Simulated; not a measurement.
## The substitutional impurity Bi_Zn in ZnGa2S4 (P-42m) at charge −1

How does the lattice of ZnGa2S4 (P-42m) respond to Bi_Zn at charge −1, and which states lie at the filling edge? The model is a cell of 56 host atoms with 1 Zn taken out and 1 Bi put in.

Calculated with an electronic-structure code; plane-wave PAW DFT, PBEsol; relaxation and single points of a defect supercell at fixed charge in a uniform background.

## Step 1: Starting point

The cell holds 56 atoms: 7 Zn, 16 Ga, 32 S and 1 Bi. Its edges and angles: a = 10.316 Å, b = 10.316 Å, c = 10.649 Å, α = 90.0°, β = 90.0°, γ = 90.0°. It derives from ZnGa2S4 (space group P-42m). Nearest the centre at fractional (0.500, 0.500, 0.500): Bi50 at 0.00 Å, S34 at 2.32 Å, S21 at 2.32 Å, S11 at 2.32 Å, S54 at 2.32 Å, Ga30 at 3.71 Å, Ga37 at 3.71 Å, Ga24 at 3.71 Å. The cell carries charge −1.

Structure file:

```xyz
56
Lattice="10.3158 0.0000 0.0000 0.0000 10.3158 0.0000 0.0000 0.0000 10.6494" Properties=species:S:1:pos:R:3 pbc="T T T"
Zn    0.0000    0.0000    0.0000
Ga    0.0000    2.5790    2.6623
Ga    2.5790    0.0000    2.6623
S     3.7887    3.7887    1.2783
S     1.3692    1.3692    1.2783
S     1.3692    3.7887    4.0464
S     3.7887    1.3692    4.0464
Zn    0.0000    0.0000    5.3247
Ga    0.0000    2.5790    7.9870
Ga    2.5790    0.0000    7.9870
S     3.7887    3.7887    6.6030
S     1.3692    1.3692    6.6030
S     1.3692    3.7887    9.3710
S     3.7887    1.3692    9.3710
Zn    0.0000    5.1579    0.0000
Ga    0.0000    7.7369    2.6623
Ga    2.5790    5.1579    2.6623
S     3.7887    8.9466    1.2783
S     1.3692    6.5271    1.2783
S     1.3692    8.9466    4.0464
S     3.7887    6.5271    4.0464
Zn    0.0000    5.1579    5.3247
Ga    0.0000    7.7369    7.9870
Ga    2.5790    5.1579    7.9870
S     3.7887    8.9466    6.6030
S     1.3692    6.5271    6.6030
S     1.3692    8.9466    9.3710
S     3.7887    6.5271    9.3710
Zn    5.1579    0.0000    0.0000
Ga    5.1579    2.5790    2.6623
Ga    7.7369    0.0000    2.6623
S     8.9466    3.7887    1.2783
S     6.5271    1.3692    1.2783
S     6.5271    3.7887    4.0464
S     8.9466    1.3692    4.0464
Zn    5.1579    0.0000    5.3247
Ga    5.1579    2.5790    7.9870
Ga    7.7369    0.0000    7.9870
S     8.9466    3.7887    6.6030
S     6.5271    1.3692    6.6030
S     6.5271    3.7887    9.3710
S     8.9466    1.3692    9.3710
Zn    5.1579    5.1579    0.0000
Ga    5.1579    7.7369    2.6623
Ga    7.7369    5.1579    2.6623
S     8.9466    8.9466    1.2783
S     6.5271    6.5271    1.2783
S     6.5271    8.9466    4.0464
S     8.9466    6.5271    4.0464
Bi    5.1579    5.1579    5.3247
Ga    5.1579    7.7369    7.9870
Ga    7.7369    5.1579    7.9870
S     8.9466    8.9466    6.6030
S     6.5271    6.5271    6.6030
S     6.5271    8.9466    9.3710
S     8.9466    6.5271    9.3710
```

Known beforehand: the electronic dielectric constant, (6.37, 6.37, 6.30), and the static one, (9.81, 9.81, 9.20), computed on the host (DFPT, PBEsol).

The cell's shortest repeat is 10.3 Å.

## Step 2: Geometry, PBEsol

Each atom starts 0.03 Å or so off its site in a random direction: a symmetric start keeps its symmetry, and would miss off-centre moves and Jahn–Teller distortions. Forces are taken at the zone centre alone. The cell holds 1 electron more than the neutral one, with a uniform background that keeps it neutral on the whole.

qm1.relax/input.yaml

```yaml
crystal:
  lattice:
    - [5.15790127, 0.0, 0.0]
    - [0.0, 5.15790127, 0.0]
    - [0.0, 0.0, 5.32468089]
  atoms:
    - { symbol: Zn, position: [0.0, 0.0, 0.0] }
    - { symbol: Ga, position: [0.0, 0.5, 0.5] }
    - { symbol: Ga, position: [0.5, 0.0, 0.5] }
    - { symbol: S, position: [0.73454701, 0.73454701, 0.24007607] }
    - { symbol: S, position: [0.26545299, 0.26545299, 0.24007607] }
    - { symbol: S, position: [0.26545299, 0.73454701, 0.75992393] }
    - { symbol: S, position: [0.73454701, 0.26545299, 0.75992393] }
  supercell: [2, 2, 2]
  defects: [{ substitution: { at: 49, symbol: Bi } }]
total_charge: -1
basis:
  ecutwfc: 420
  xc_grid: 2
hamiltonian:
  xc: pbesol
kpoints:
  mp_grid: { grid: [1, 1, 1] }
scf:
  occupations: { method: fixed }
  max_iter: 100
output:
  forces: true
  charged_corrections: { epsilon: [6.37, 6.37, 6.3], static_epsilon: [9.81, 9.81, 9.2] }
relax:
  f_tol: 0.01
  max_steps: 80
  random_displacement: { amplitude: 0.03, seed: 817 }
checkpoint:
  write: "../qm1.relax.run"
  compress: false
  write_wavefunctions: true
  write_every: 100000
```

On the command line:

```sh
dft run input.yaml --threads 4 --pin off --max-ram 6594MiB --backend cpu --events-out ev --progress --plain --runs-dir out
```

Numbers of over 12 decimals in the logs are rounded to 6 here.

What it wrote:

```text
[... repeated set-up lines and file paths are left out, and long positions are rounded to six places ...]
Engine: dft, aarch64-unknown-linux-gnu
Pseudopotentials: kind: paw
Pseudopotential: Zn, paw, valence charge 12, recommended cutoff 420 eV (normal), Zn.paw
Pseudopotential: Ga, paw, valence charge 13, recommended cutoff 420 eV (normal), Ga.paw
Pseudopotential: S, paw, valence charge 6, recommended cutoff 420 eV (normal), S.paw
Pseudopotential: Bi, paw, valence charge 15, recommended cutoff 420 eV (normal), Bi.paw
Functional definition: PBEsol
  exchange = pbesol_x
  correlation = pbesol_c
Crystal: 56 atoms, lattice volume = 1133.260 Å³
Basis set: ecut = 420 eV, 22207 PW (Γ), exchange–correlation on 144×144×144 points (8 copies of the dense FFT grid, shifted against one another)
Bands: 306, of which v1, the nominal top of the filled ones, is band 250 counted from 1 (249 counted from 0)
Symmetry: 1 space group operations
k-points: 1
Non-local potential: Zn, projectors of the file, l = 0: 2, l = 1: 2, l = 2: 3, l = 3: 1
Non-local potential: Ga, projectors of the file, l = 0: 2, l = 1: 2, l = 2: 3, l = 3: 1
Non-local potential: S, projectors of the file, l = 0: 2, l = 1: 2, l = 2: 2
Non-local potential: Bi, projectors of the file, l = 0: 2, l = 1: 2, l = 2: 2, l = 3: 2
PAW form: soft (Blöchl's): semilocal exchange-correlation on the pseudo side does not see the compensation charge
PAW frozen core: Zn, regenerated for the run's functional, and the local potential with it (the file was generated under x = pbe(κ = 0.804, μ = 0.219515), c = pbe(β = 0.066725))
PAW frozen core: Ga, regenerated for the run's functional, and the local potential with it (the file was generated under x = pbe(κ = 0.804, μ = 0.219515), c = pbe(β = 0.066725))
PAW frozen core: S, regenerated for the run's functional, and the local potential with it (the file was generated under x = pbe(κ = 0.804, μ = 0.219515), c = pbe(β = 0.066725))
PAW frozen core: Bi, regenerated for the run's functional, and the local potential with it (the file was generated under x = pbe(κ = 0.804, μ = 0.219515), c = pbe(β = 0.066725))
PAW one-centre angular grid: Zn, 590 points (default); XC on 64 Gauss nodes
PAW one-centre angular grid: Ga, 590 points (default); XC on 64 Gauss nodes
PAW one-centre angular grid: S, 110 points (default); XC on 64 Gauss nodes
PAW one-centre angular grid: Bi, 590 points (default); XC on 64 Gauss nodes
Initial density: superposition of atomic densities (neutral atoms scaled as one to the charged cell's electrons: chi_scale 0, normalization atom), corrected by the library's trained network
Initial wavefunctions: pseudopotential atomic-orbital guess
Functional: x = pbesol(κ = 0.804, μ = 0.123457), c = pbesol(β = 0.046)
SCF iter   1: F=—  HF=-123441.448218 eV  |F-HF|=—  |Δ(HF+E_count)|=         —  Δρ=1.06e-2  dr2=9.14e-1  ethr=1.77e-3  ⟨swp⟩=4.0  Hψ=971  notcnv=0  defer=54
preconditioner: auto → Resta (q_TF=auto, 2.380 Å⁻¹)  ε∞=4.5  [insulator: Δε(μ)=0.076 eV  Ē_g=13.092 eV  n_scr=252 (ndim 8)  ℏωp=24.7 eV  f_vac=0.007  ε∞_Penn≈4.5]
SCF iter   2: F=—  HF=-123441.209952 eV  |F-HF|=—  |Δ(HF+E_count)|=   2.38e-1  Δρ=3.40e-3  dr2=1.91e-1  ethr=1.83e-4  ⟨swp⟩=2.0  Hψ=580  notcnv=0  defer=54
SCF iter   3: F=—  HF=-123441.168088 eV  |F-HF|=—  |Δ(HF+E_count)|=   4.19e-2  Δρ=2.39e-3  dr2=1.08e-1  ethr=3.81e-5  ⟨swp⟩=2.0  Hψ=387  notcnv=0  defer=54
SCF iter   4: F=—  HF=-123441.153902 eV  |F-HF|=—  |Δ(HF+E_count)|=   1.42e-2  Δρ=1.09e-3  dr2=2.71e-2  ethr=2.16e-5  ⟨swp⟩=3.0  Hψ=503  notcnv=0  defer=54
SCF iter   5: F=—  HF=-123441.151831 eV  |F-HF|=—  |Δ(HF+E_count)|=   2.07e-3  Δρ=4.93e-4  dr2=2.81e-3  ethr=5.43e-6  ⟨swp⟩=2.0  Hψ=454  notcnv=0  defer=54
SCF iter   6: F=—  HF=-123441.153393 eV  |F-HF|=—  |Δ(HF+E_count)|=   1.56e-3  Δρ=3.03e-4  dr2=9.45e-4  ethr=5.63e-7  ⟨swp⟩=2.0  Hψ=580  notcnv=0  defer=54
SCF iter   7: F=—  HF=-123441.152593 eV  |F-HF|=—  |Δ(HF+E_count)|=   8.00e-4  Δρ=7.38e-5  dr2=9.55e-5  ethr=1.89e-7  ⟨swp⟩=2.0  Hψ=500  notcnv=0  defer=50
SCF iter   8: F=—  HF=-123441.152619 eV  |F-HF|=—  |Δ(HF+E_count)|=   2.66e-5  Δρ=5.17e-5  dr2=7.56e-5  ethr=1.91e-8  ⟨swp⟩=2.0  Hψ=493  notcnv=0  defer=50
SCF iter   9: F=—  HF=-123441.152620 eV  |F-HF|=—  |Δ(HF+E_count)|=   3.46e-7  Δρ=2.04e-5  dr2=5.93e-6  ethr=1.51e-8  ⟨swp⟩=2.0  Hψ=466  notcnv=0  defer=50
SCF iter  10: F=-123441.152624 eV  HF=-123441.152624 eV  |F-HF|=5.35e-7  |Δ(HF+E_count)|=   4.06e-6  Δρ=8.12e-6  dr2=7.59e-7  ethr=5.00e-10  ⟨swp⟩=4.0  Hψ=937  notcnv=0
SCF 1 converged in 10 iterations: F = -123441.152624 eV  dr2 = 7.59e-7
  greatest PAW one-centre occupation: 0.995 electrons in one spin orbital (limit 2), on the Ga atom at site 44 (counted from 0), in its partial waves of l = 2
relax step   1: F+E_penalty+E_count = -123441.15262430 eV  Δ(F+E_penalty+E_count) = +0.000e0 eV  max|allowed force component| = 3.495e0 eV/Å  Δτ_max = 0.0000 Å  (10 SCF iters, dr2 threshold 2.50e-6 eV, accepted)
[... the SCF cycles and remarks between the steps are left out from here to the last step ...]
relax step   2: F+E_penalty+E_count = -123444.02156090 eV  Δ(F+E_penalty+E_count) = -2.869e0 eV  max|allowed force component| = 1.185e0 eV/Å  Δτ_max = 0.1950 Å  (5 SCF iters, dr2 threshold 1.00e-4 eV, accepted)
relax step   3: F+E_penalty+E_count = -123444.66511451 eV  Δ(F+E_penalty+E_count) = -6.436e-1 eV  max|allowed force component| = 1.145e-1 eV/Å  Δτ_max = 0.1484 Å  (6 SCF iters, dr2 threshold 8.78e-5 eV, accepted)
relax step   4: F+E_penalty+E_count = -123444.67961996 eV  Δ(F+E_penalty+E_count) = -1.451e-2 eV  max|allowed force component| = 5.475e-2 eV/Å  Δτ_max = 0.0159 Å  (6 SCF iters, dr2 threshold 8.20e-7 eV, accepted)
relax step   5: F+E_penalty+E_count = -123444.68285057 eV  Δ(F+E_penalty+E_count) = -3.231e-3 eV  max|allowed force component| = 1.226e-2 eV/Å  Δτ_max = 0.0199 Å  (7 SCF iters, dr2 threshold 1.87e-7 eV, accepted)
SCF iter   1: F=—  HF=-123444.683676 eV  |F-HF|=—  |Δ(HF+E_count)|=         —  Δρ=3.39e-4  dr2=5.16e-4  ethr=1.28e-6  ⟨swp⟩=5.0  Hψ=691  notcnv=0  defer=54
SCF iter   2: F=—  HF=-123444.683604 eV  |F-HF|=—  |Δ(HF+E_count)|=   7.26e-5  Δρ=1.71e-4  dr2=1.30e-4  ethr=1.03e-7  ⟨swp⟩=1.0  Hψ=334  notcnv=0  defer=54
SCF iter   3: F=—  HF=-123444.683583 eV  |F-HF|=—  |Δ(HF+E_count)|=   2.03e-5  Δρ=2.08e-5  dr2=4.60e-6  ethr=2.59e-8  ⟨swp⟩=2.0  Hψ=501  notcnv=0  defer=50
SCF iter   4: F=—  HF=-123444.683199 eV  |F-HF|=—  |Δ(HF+E_count)|=   3.84e-4  Δρ=1.50e-5  dr2=1.98e-6  ethr=9.20e-10  ⟨swp⟩=2.0  Hψ=501  notcnv=0  defer=50
SCF iter   5: F=—  HF=-123444.683198 eV  |F-HF|=—  |Δ(HF+E_count)|=   9.03e-7  Δρ=4.56e-6  dr2=1.72e-7  ethr=3.96e-10  ⟨swp⟩=2.0  Hψ=501  notcnv=0  defer=50
SCF iter   6: F=-123444.683198 eV  HF=-123444.683198 eV  |F-HF|=2.47e-10  |Δ(HF+E_count)|=   2.40e-8  Δρ=1.35e-6  dr2=2.43e-8  ethr=2.00e-11  ⟨swp⟩=4.0  Hψ=938  notcnv=0
SCF 6 converged in 6 iterations: F = -123444.683198 eV  dr2 = 2.43e-8
relax step   6: F+E_penalty+E_count = -123444.68319802 eV  Δ(F+E_penalty+E_count) = -3.474e-4 eV  max|allowed force component| = 2.088e-3 eV/Å  Δτ_max = 0.0075 Å  (6 SCF iters, accepted)
NSCF: frozen V_eff on 1 k-points
the band table was solved once a step of the walk had ended and its energy, with any forces and stress, was formed, with the checks that follow a solve (1258 applications of the Hamiltonian). They found nothing against the state; [...]
SCF converged after 6 iterations
Free energy (F): -123444.683198 eV
Harris-Foulkes:  -123444.683198 eV  (|F-HF|=2.47e-10)
Internal energy: -123444.683198 eV  (E = F + TS)
E sigma→0 (E₀):  -123444.683198 eV
Fermi energy:    7.996762 eV
--- Per-component energies (eV) ---
  E_band       = -1246.448112
  E_kinetic    = 6517.241244
  E_local      = -54826.682915  (includes V_loc(G=0)·N_el)
  E_nonlocal   = 12638.134801
  E_hartree    = 24260.791451
  E_xc         = -5284.909310
  E_vxc        = -4254.198601  (∫ρ·V_xc dr)
  E_paw        = -72957.572444  (= ΣΔE_a)
  E_vpaw       = -9842.520699  (= ΣTr[D̂ρ^β])
  E_aug_tail   = -0.004811  (compensation charges beyond the density's cutoff)
  E_ewald      = -33813.142474
  E_core_change = 21.461260  (= ΣΔE_core)
  E_smearing   = -0.000000  (= −TS)
  E_closure    = -0.000000  (closes the sum)
  E_deformation_potential = -12.701832  (in the stress; not in F)
  Σ components = -123444.683198   (vs F -123444.683198, Δ=0.00e0)
--- Forces (eV/Å), atoms counted from 1 ---
  atom   1  Zn     0.00026731    -0.00021503     0.00020521
  atom   2  Ga     0.00111585     0.00027104     0.00007499
  [... 8 atoms left out ...]
  atom  11  S     -0.00044541    -0.00079418    -0.00208792
  [... 5 atoms left out ...]
  atom  17  Ga     0.00060198    -0.00060102     0.00020301
  [... 3 atoms left out ...]
  atom  21  S     -0.00108992     0.00064503     0.00203582
  [... 2 atoms left out ...]
  atom  24  Ga     0.00060171     0.00065922    -0.00045650
  [... 5 atoms left out ...]
  atom  30  Ga    -0.00052002     0.00060047     0.00071002
  [... 3 atoms left out ...]
  atom  34  S      0.00098504    -0.00090894     0.00151220
  [... 2 atoms left out ...]
  atom  37  Ga     0.00009012     0.00045159    -0.00076152
  [... 7 atoms left out ...]
  atom  45  Ga    -0.00052368     0.00005151     0.00052529
  [... 4 atoms left out ...]
  atom  50  Bi    -0.00018489     0.00021083     0.00001628
  [... 3 atoms left out ...]
  atom  54  S      0.00125594     0.00072777    -0.00138003
  [... 2 atoms left out ...]
  max |Σ_I F_I| component: 1.44e-5 eV/Å
--- Charged-cell corrections in eV (Makov–Payne, q = -1.000 e, ε = [9.810, 9.810, 9.200]) ---
  F (periodic)     = -123444.683198  (uncorrected; the corrections below are reported, never added to it)
  E_corr1          = +0.203769  (monopole, q²α_M/2ε̄L, of the cell on which ε is isotropic)
  F Makov-Payne    = -123444.479429  (F + E_corr1; no measured alignment; for a localised charge, not one spread in a band: unchecked)
  no potential alignment in this run, which stands beside a crystal: run the host's input off dft write-host-input, and read the two finished runs by dft place-levels (neither reads a slab, a wire or a sheet, whose cell leaves a vacuum)
--- Band table (eV) ---
  k-point 0: bands = ["-16.6553", "-16.6487", "-16.6487", "-16.6226", [... 298 left out ...] "12.2350", "12.3165", "12.3318", "12.4522"]
--- Relaxed structure (6 steps of the walk, 6 accepted, 0 SCFs on fresh bases) ---
  F+E_penalty+E_count = -123444.68319802 eV   max|allowed force component| = 2.088e-3 eV/Å
  atoms:
    - { symbol: Zn, position: [5.6506593115163405e-5, -9.222824761958732e-5, 0.000241] }
    - { symbol: Ga, position: [0.000434, 0.248812, 0.249960] }
    [... 8 atoms left out ...]
    - { symbol: S, position: [0.347038, 0.346873, 0.634416] }
    [... 5 atoms left out ...]
    - { symbol: Ga, position: [0.243019, 0.500125, 0.242953] }
    [... 3 atoms left out ...]
    - { symbol: S, position: [0.347101, 0.652877, 0.366151] }
    [... 2 atoms left out ...]
    - { symbol: Ga, position: [0.242995, 0.499671, 0.757555] }
    [... 5 atoms left out ...]
    - { symbol: Ga, position: [0.500271, 0.242873, 0.242980] }
    [... 3 atoms left out ...]
    - { symbol: S, position: [0.652993, 0.346976, 0.366210] }
    [... 2 atoms left out ...]
    - { symbol: Ga, position: [0.499863, 0.242841, 0.757537] }
    [... 7 atoms left out ...]
    - { symbol: Ga, position: [0.757092, 0.499754, 0.243067] }
    [... 4 atoms left out ...]
    - { symbol: Bi, position: [0.499921, 0.499816, 0.500240] }
    [... 3 atoms left out ...]
    - { symbol: S, position: [0.652934, 0.652779, 0.634178] }
    [... 2 atoms left out ...]
```

Elapsed: 48 s, on 4 threads of Arm Neoverse V1, shared host; peak memory 1.4 GiB; 3 min of CPU time.

The steps of the relaxation:

```
step  energy less that of the first step (eV)  largest force component (eV/Å)
   1                                   0.0000                          3.4948
   2                                  -2.8689                          1.1852
   3                                  -3.5125                          0.1145
   4                                  -3.5270                          0.0547
   5                                  -3.5302                          0.0123
   6                                  -3.5306                          0.0021
```

The atoms that moved most (Å, from the sites as typed, ahead of the random displacement, the mean shift of all atoms taken out):

```
atom      dx      dy      dz  length
 S11  -0.209  -0.209   0.151   0.332
 S21  -0.209   0.209  -0.150   0.331
 S34   0.209  -0.208  -0.149   0.330
 S54   0.208   0.208   0.148   0.329
Ga24  -0.073  -0.002   0.078   0.107
Ga37  -0.002  -0.073   0.078   0.106
Ga17  -0.072   0.002  -0.078   0.106
Ga30   0.002  -0.072  -0.077   0.106
```

The largest force component ends at 0.0021 eV/Å, within the tolerance of 0.01 eV/Å. The energy fell by 3.53 eV, counted from the randomly displaced start.

Neighbours of Bi50 at the end:

```
atom  distance (Å)
 S54         2.649
 S34         2.649
 S21         2.649
 S11         2.649
Ga17         3.812
Ga30         3.812
Ga24         3.812
Ga51         3.812
Ga37         3.812
Ga52         3.813
Ga45         3.813
Ga44         3.813
```

(Continued in part 2 of 2.)

[Logs are printed without paths, hosts, clocks, repeated set-up lines and the standing remarks that a program may print on its own settings, such as how far it seeks lower states.]

[Hosts, paths, dates, database ids (printed as entryN), source tags and the programs' standing remarks are cut or masked in the printed files.]

[A defect's name tells the site on which it was built; relaxed atoms can leave that site.]

[For some hosts the program warned that the k-mesh of the response run may be too coarse for force constants and the static dielectric constant; such warnings are not shown here.]
